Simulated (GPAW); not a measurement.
## Optical response of ZnO (zincite)

Wanted: where ZnO (zincite) starts to absorb, how strongly, and its refractive index.

Program: GPAW 26.7.0. Level of theory: DFT, LDA, plane-wave PAW (GPAW data sets), scalar-relativistic, RPA, optical limit. Results are calculated unless marked as measured.

Most raw output is cut from this account.

## 1. Starting point

It takes space group P6_3mc (No. 186, hexagonal). Conventional cell: a = 3.249 Å, b = 3.249 Å, c = 5.206 Å, α = 90.00°, β = 90.00°, γ = 120.00°. Nearest to Zn lie 4 O at 1.97 to 1.98 Å. Nearest to O lie 4 Zn at 1.97 to 1.98 Å. Farther neighbours and most contacts between anions are not listed.

Structure file:

```
Zn O
1.0
     3.24931    0.00000    0.00000
    -1.62465    2.81398    0.00000
     0.00000    0.00000    5.20571
Zn O
2 2
Direct
  0.66667 0.33333 0.00000
  0.33333 0.66667 0.50000
  0.33333 0.66667 0.87901
  0.66667 0.33333 0.37901
```

## 2. Ground state

The self-consistent density comes first; it also tells whether there is a gap, which decides the occupations and the need for a Drude term.

This step: DFT, LDA, plane-wave PAW (GPAW data sets), scalar-relativistic, ground state (GPAW 26.7.0).

Contents of gs.py:

```python
from ase import Atoms
from ase.dft.bandgap import bandgap
from gpaw import GPAW, PW, FermiDirac

atoms = Atoms(['Zn', 'Zn', 'O', 'O'],
              cell=[[3.249308000000, 0.000000000000, 0.000000000000],
                    [-1.624654000000, 2.813983272700, 0.000000000000],
                    [0.000000000000, 0.000000000000, 5.205709000000]],
              scaled_positions=[[0.666666666700, 0.333333333300, 0.000000000000],
                                [0.333333333300, 0.666666666700, 0.500000000000],
                                [0.333333333300, 0.666666666700, 0.879010000000],
                                [0.666666666700, 0.333333333300, 0.379010000000]],
              pbc=[True, True, True])
atoms.calc = GPAW(mode=PW(500), xc='LDA', kpts={'size': (9, 9, 5), 'gamma': True},
                  occupations=FermiDirac(0.05), maxiter=150, txt='gs.txt')
print('energy (eV)', atoms.get_potential_energy())
print('Fermi level (eV)', atoms.calc.get_fermi_level())
print('valence electrons', atoms.calc.get_number_of_electrons())
print('gap (eV)', bandgap(atoms.calc, output=None)[0])
print('direct gap (eV)', bandgap(atoms.calc, direct=True, output=None)[0])
atoms.calc.write('gs.gpw')
```

Launch:

```
$ OMP_NUM_THREADS=1 python gs.py
```

It took 33 s on 1 thread of Arm Neoverse V1, shared host; peak memory 0.17 GiB.

Read-outs, printed or worked out from the files:

```
energy                 : -20.98 eV
Fermi energy           : 3.871 eV
gap on the k-mesh      : 0.7050 eV
direct gap on the mesh : 0.7050 eV
electrons              : 36
```

There is a gap, 0.70 eV on this mesh (points off the mesh can give less), so no carriers' term is needed.

## 3. Bands for the response

The response needs many more empty bands than the density does.

This step: DFT, LDA, plane-wave PAW (GPAW data sets), scalar-relativistic, bands at fixed density (GPAW 26.7.0).

Contents of nscf.py:

```python
from ase.dft.bandgap import bandgap
from gpaw import GPAW, FermiDirac

calc = GPAW('gs.gpw').fixed_density(kpts={'size': (12, 12, 6), 'gamma': True}, nbands=48, convergence={'bands': 42},
                                    occupations=FermiDirac(0.001), txt='nscf.txt')
print('gap (eV)', bandgap(calc, output=None)[0])
print('direct gap (eV)', bandgap(calc, direct=True, output=None)[0])
print('top band over the Fermi level (eV)', min(calc.get_eigenvalues(kpt=k)[41] for k in range(len(calc.get_ibz_k_points()))) - calc.get_fermi_level())
calc.write('full.gpw', mode='all')
```

Launch:

```
$ OMP_NUM_THREADS=1 python nscf.py
```

The job ended after 3.2 min (1 thread; peak memory 0.27 GiB).

## 4. Dielectric function, RPA

Local fields let the induced charge screen the field inside the cell, which as a rule lowers ε, most along directions where the density is uneven.

This step: DFT, LDA, plane-wave PAW (GPAW data sets), scalar-relativistic, RPA, optical limit (GPAW 26.7.0).

Contents of df.py:

```python
from gpaw.response.df import DielectricFunction

df = DielectricFunction('full.gpw', frequencies={'type': 'nonlinear', 'domega0': 0.03, 'omega2': 8},
                        ecut=50,
                        eta=0.15,
                        nbands=42,
                        txt='df.txt')
for direction in ['x', 'z']:
    df.get_dielectric_function(xc='RPA', direction=direction, filename=f'df_{direction}.csv')
```

Launch:

```
$ OMP_NUM_THREADS=1 python df.py
```

Elapsed: 23 s, on 1 thread; peak memory 0.25 GiB.

This step gave:

```
electronic dielectric constant ε∞, mean over x, y and z (by symmetry where fewer were run) : 5.861
```

The Im ε has structure finer than the step of the table below, so its rows give means over 0.5 eV, whole bins alone (the curve runs from 0 to 14.0 eV). Peaks (eV: height): E ∥ x 0.72: 2.30, 1.38: 2.36, 1.84: 2.46, 3.51: 2.13, 4.61: 2.03, 6.87: 3.00, 10.45: 4.02; E ∥ z 1.42: 2.95, 4.56: 2.51, 6.02: 2.99, 6.87: 4.03, 8.15: 2.63, 10.66: 3.54, 11.87: 4.17.

Sum at mesh points, not converged in k; values under the direct gap are tails of Lorentzian lines. The Im ε by photon energy; means over each step:

```
photon energy (eV)  E ∥ x  E ∥ z
               0.5   1.08  0.733
               1.0   1.20   1.35
               1.5   1.86   2.02
               2.0   1.83   1.79
               2.5   1.75   2.04
               3.0   1.53   1.51
               3.5   1.81   2.05
               4.0   1.42   1.36
               4.5   1.85   2.14
               5.0   1.68   1.73
               5.5   2.02   1.86
               6.0   2.54   2.69
               6.5   2.62   2.61
               7.0   2.70   3.40
               7.5   2.26   2.21
               8.0   2.06   2.37
               8.5   2.10   2.39
               9.0   2.31   2.47
               9.5   3.03   2.29
              10.0   3.78   2.21
              10.5   3.93   3.19
              11.0   3.41   2.98
              11.5   3.15   3.22
              12.0   3.20   4.00
              12.5   3.16   3.86
              13.0   2.93   3.57
              13.5   3.04   3.58
```

The reflectivity at normal incidence has structure finer than the step of the table below, so its rows give means over 0.5 eV, whole bins alone (the curve runs from 0 to 14.0 eV). Peaks (eV: height): E ∥ x 0.62: 19.8, 1.28: 18.2, 1.80: 16.7, 2.43: 14.7, 6.87: 15.8, 10.59: 21.3, 11.87: 20.5; E ∥ z 0.68: 19.7, 1.35: 19.6, 2.47: 15.9, 3.47: 15.2, 5.97: 16.5, 6.87: 20.1, 10.66: 18.3.

Sum at mesh points, not converged in k. The reflectivity at normal incidence by photon energy; means over each step:

```csv
photon energy (eV),E ∥ x (%),E ∥ z (%)
0.5,18.7,18.6
1.0,15.6,16.6
1.5,15.9,16.1
2.0,13.8,15.0
2.5,13.8,14.4
3.0,12.1,12.4
3.5,13.0,13.7
4.0,11.7,11.3
4.5,13.1,14.2
5.0,12.2,12.2
5.5,13.9,13.6
6.0,14.8,15.3
6.5,14.5,15.3
7.0,14.3,17.7
7.5,12.1,11.6
8.0,11.4,12.8
8.5,11.9,12.6
9.0,13.3,13.0
9.5,16.3,12.0
10.0,19.2,12.1
10.5,20.8,16.7
11.0,19.8,15.7
11.5,18.1,16.7
12.0,19.8,21.7
12.5,20.2,22.8
13.0,20.8,24.1
13.5,22.4,26.8
```

The Im ε, E ∥ x has structure finer than the step of the table below, so its rows give means over 0.5 eV, whole bins alone (the curve runs from 0 to 14.0 eV). Peaks (eV: height): without local fields 0.72: 2.28, 1.38: 2.32, 1.84: 2.40, 2.51: 1.92, 3.51: 2.07, 6.87: 3.15, 10.45: 4.65; with local fields 0.72: 2.30, 1.38: 2.36, 1.84: 2.46, 3.51: 2.13, 4.61: 2.03, 6.87: 3.00, 10.45: 4.02.

Sum at mesh points, not converged in k; values under the direct gap are tails of Lorentzian lines. Im ε, E ∥ x against photon energy; means over each step:

| photon energy (eV) | without local fields | with local fields |
| --- | --- | --- |
| 0.5 | 1.07 | 1.08 |
| 1.0 | 1.19 | 1.20 |
| 1.5 | 1.83 | 1.86 |
| 2.0 | 1.79 | 1.83 |
| 2.5 | 1.70 | 1.75 |
| 3.0 | 1.49 | 1.53 |
| 3.5 | 1.76 | 1.81 |
| 4.0 | 1.39 | 1.42 |
| 4.5 | 1.82 | 1.85 |
| 5.0 | 1.67 | 1.68 |
| 5.5 | 2.01 | 2.02 |
| 6.0 | 2.57 | 2.54 |
| 6.5 | 2.69 | 2.62 |
| 7.0 | 2.85 | 2.70 |
| 7.5 | 2.43 | 2.26 |
| 8.0 | 2.30 | 2.06 |
| 8.5 | 2.40 | 2.10 |
| 9.0 | 2.73 | 2.31 |
| 9.5 | 3.59 | 3.03 |
| 10.0 | 4.45 | 3.78 |
| 10.5 | 4.53 | 3.93 |
| 11.0 | 3.90 | 3.41 |
| 11.5 | 3.64 | 3.15 |
| 12.0 | 3.71 | 3.20 |
| 12.5 | 3.75 | 3.16 |
| 13.0 | 3.34 | 2.93 |
| 13.5 | 3.37 | 3.04 |

The loss function −Im 1/ε at q → 0 has structure finer than the step of the table below, so its rows give means over 0.5 eV, whole bins alone (the curve runs from 0 to 14.0 eV). Peaks (eV: height): E ∥ x 0.78: 0.0751, 1.91: 0.113, 3.59: 0.128, 7.61: 0.219, 13.08: 0.347; E ∥ z 3.59: 0.140, 4.70: 0.156, 6.12: 0.167, 7.15: 0.268, 9.55: 0.236, 10.88: 0.239, 13.25: 0.288.

Sum at mesh points, not converged in k; values under the direct gap are tails of Lorentzian lines. Loss function −Im 1/ε at q → 0 against energy loss; means over each step:

```csv
energy loss (eV),E ∥ x,E ∥ z
0.5,0.0277,0.0179
1.0,0.0449,0.0447
1.5,0.0701,0.0773
2.0,0.0920,0.0762
2.5,0.0880,0.0998
3.0,0.0956,0.0908
3.5,0.105,0.114
4.0,0.0922,0.0957
4.5,0.106,0.116
5.0,0.106,0.112
5.5,0.106,0.0971
6.0,0.134,0.141
6.5,0.154,0.128
7.0,0.192,0.207
7.5,0.201,0.227
8.0,0.182,0.186
8.5,0.168,0.211
9.0,0.150,0.213
9.5,0.152,0.229
10.0,0.175,0.184
10.5,0.212,0.183
11.0,0.265,0.233
11.5,0.275,0.204
12.0,0.293,0.217
12.5,0.300,0.244
13.0,0.335,0.278
13.5,0.326,0.277
```

From ε follow the optical constants at some laser and lamp lines:

```
wavelength (nm)   n x    k x  R (%) x   1/α x   n z    k z  R (%) z   1/α z
           1550  2.19  0.404     15.2  306 nm  2.36  0.438     17.7  281 nm
            800  2.13  0.364     14.1  175 nm  2.03  0.455     13.5  140 nm
            450  2.00  0.457     13.2   78 nm  1.97  0.471     12.9   76 nm
            405  1.93  0.338     11.2   95 nm  2.00  0.308     12.1  105 nm
            365  2.08  0.439     14.1   66 nm  2.11  0.482     14.8   60 nm
            308  1.97  0.336     11.8   73 nm  1.88  0.303     10.3   81 nm
            193  1.94  0.683     14.8   22 nm  2.04  0.589     14.9   26 nm
```

Below the direct gap, k and the depth come from the tails of the Lorentzian lines, not from transitions.

Rows near the edge hang on the gap, which this functional as a rule makes too small, and phonon-assisted absorption is left out.

## 5. Outcome

```
electronic dielectric constant ε∞, mean over x, y and z (by symmetry where fewer were run) (RPA) : 5.86
```

What this shows: At this level (LDA, RPA) ZnO has a mean ε∞ = 5.86 and n = 2.18 at 1550 nm (E ∥ x). On the mesh the gap is 0.70 eV and the least direct gap 0.70 eV. Local fields change the static value along x from 6.00 to 5.88 (-2 %). The static values by axis are 5.88 (x), 5.82 (z). Excitons and phonon-assisted transitions are missing; LDA gaps are as a rule too small, which pulls the onset down and ε∞ up. In this version of GPAW the matrix elements of the optical limit are incomplete, which can lower ε − 1 by up to a tenth where first-row anions or d states rule, and shift it by more in d metals. The sum runs over mesh points 0.20 Å⁻¹ apart with no interpolation, so peaks are partly noise of the mesh; over so small a direct gap single mesh points weigh heavily, so ε∞, n and their changes from run to run can be far off.

[Machine, clock and banner lines and Python warnings are left out of the logs.]

[Logs are printed without paths, hosts, clocks, repeated set-up lines and the standing remarks that a program may print on its own settings, such as how far it seeks lower states.]

[Hosts, paths, dates, database ids (printed as entryN), source tags and the programs' standing remarks are cut or masked in the printed files.]
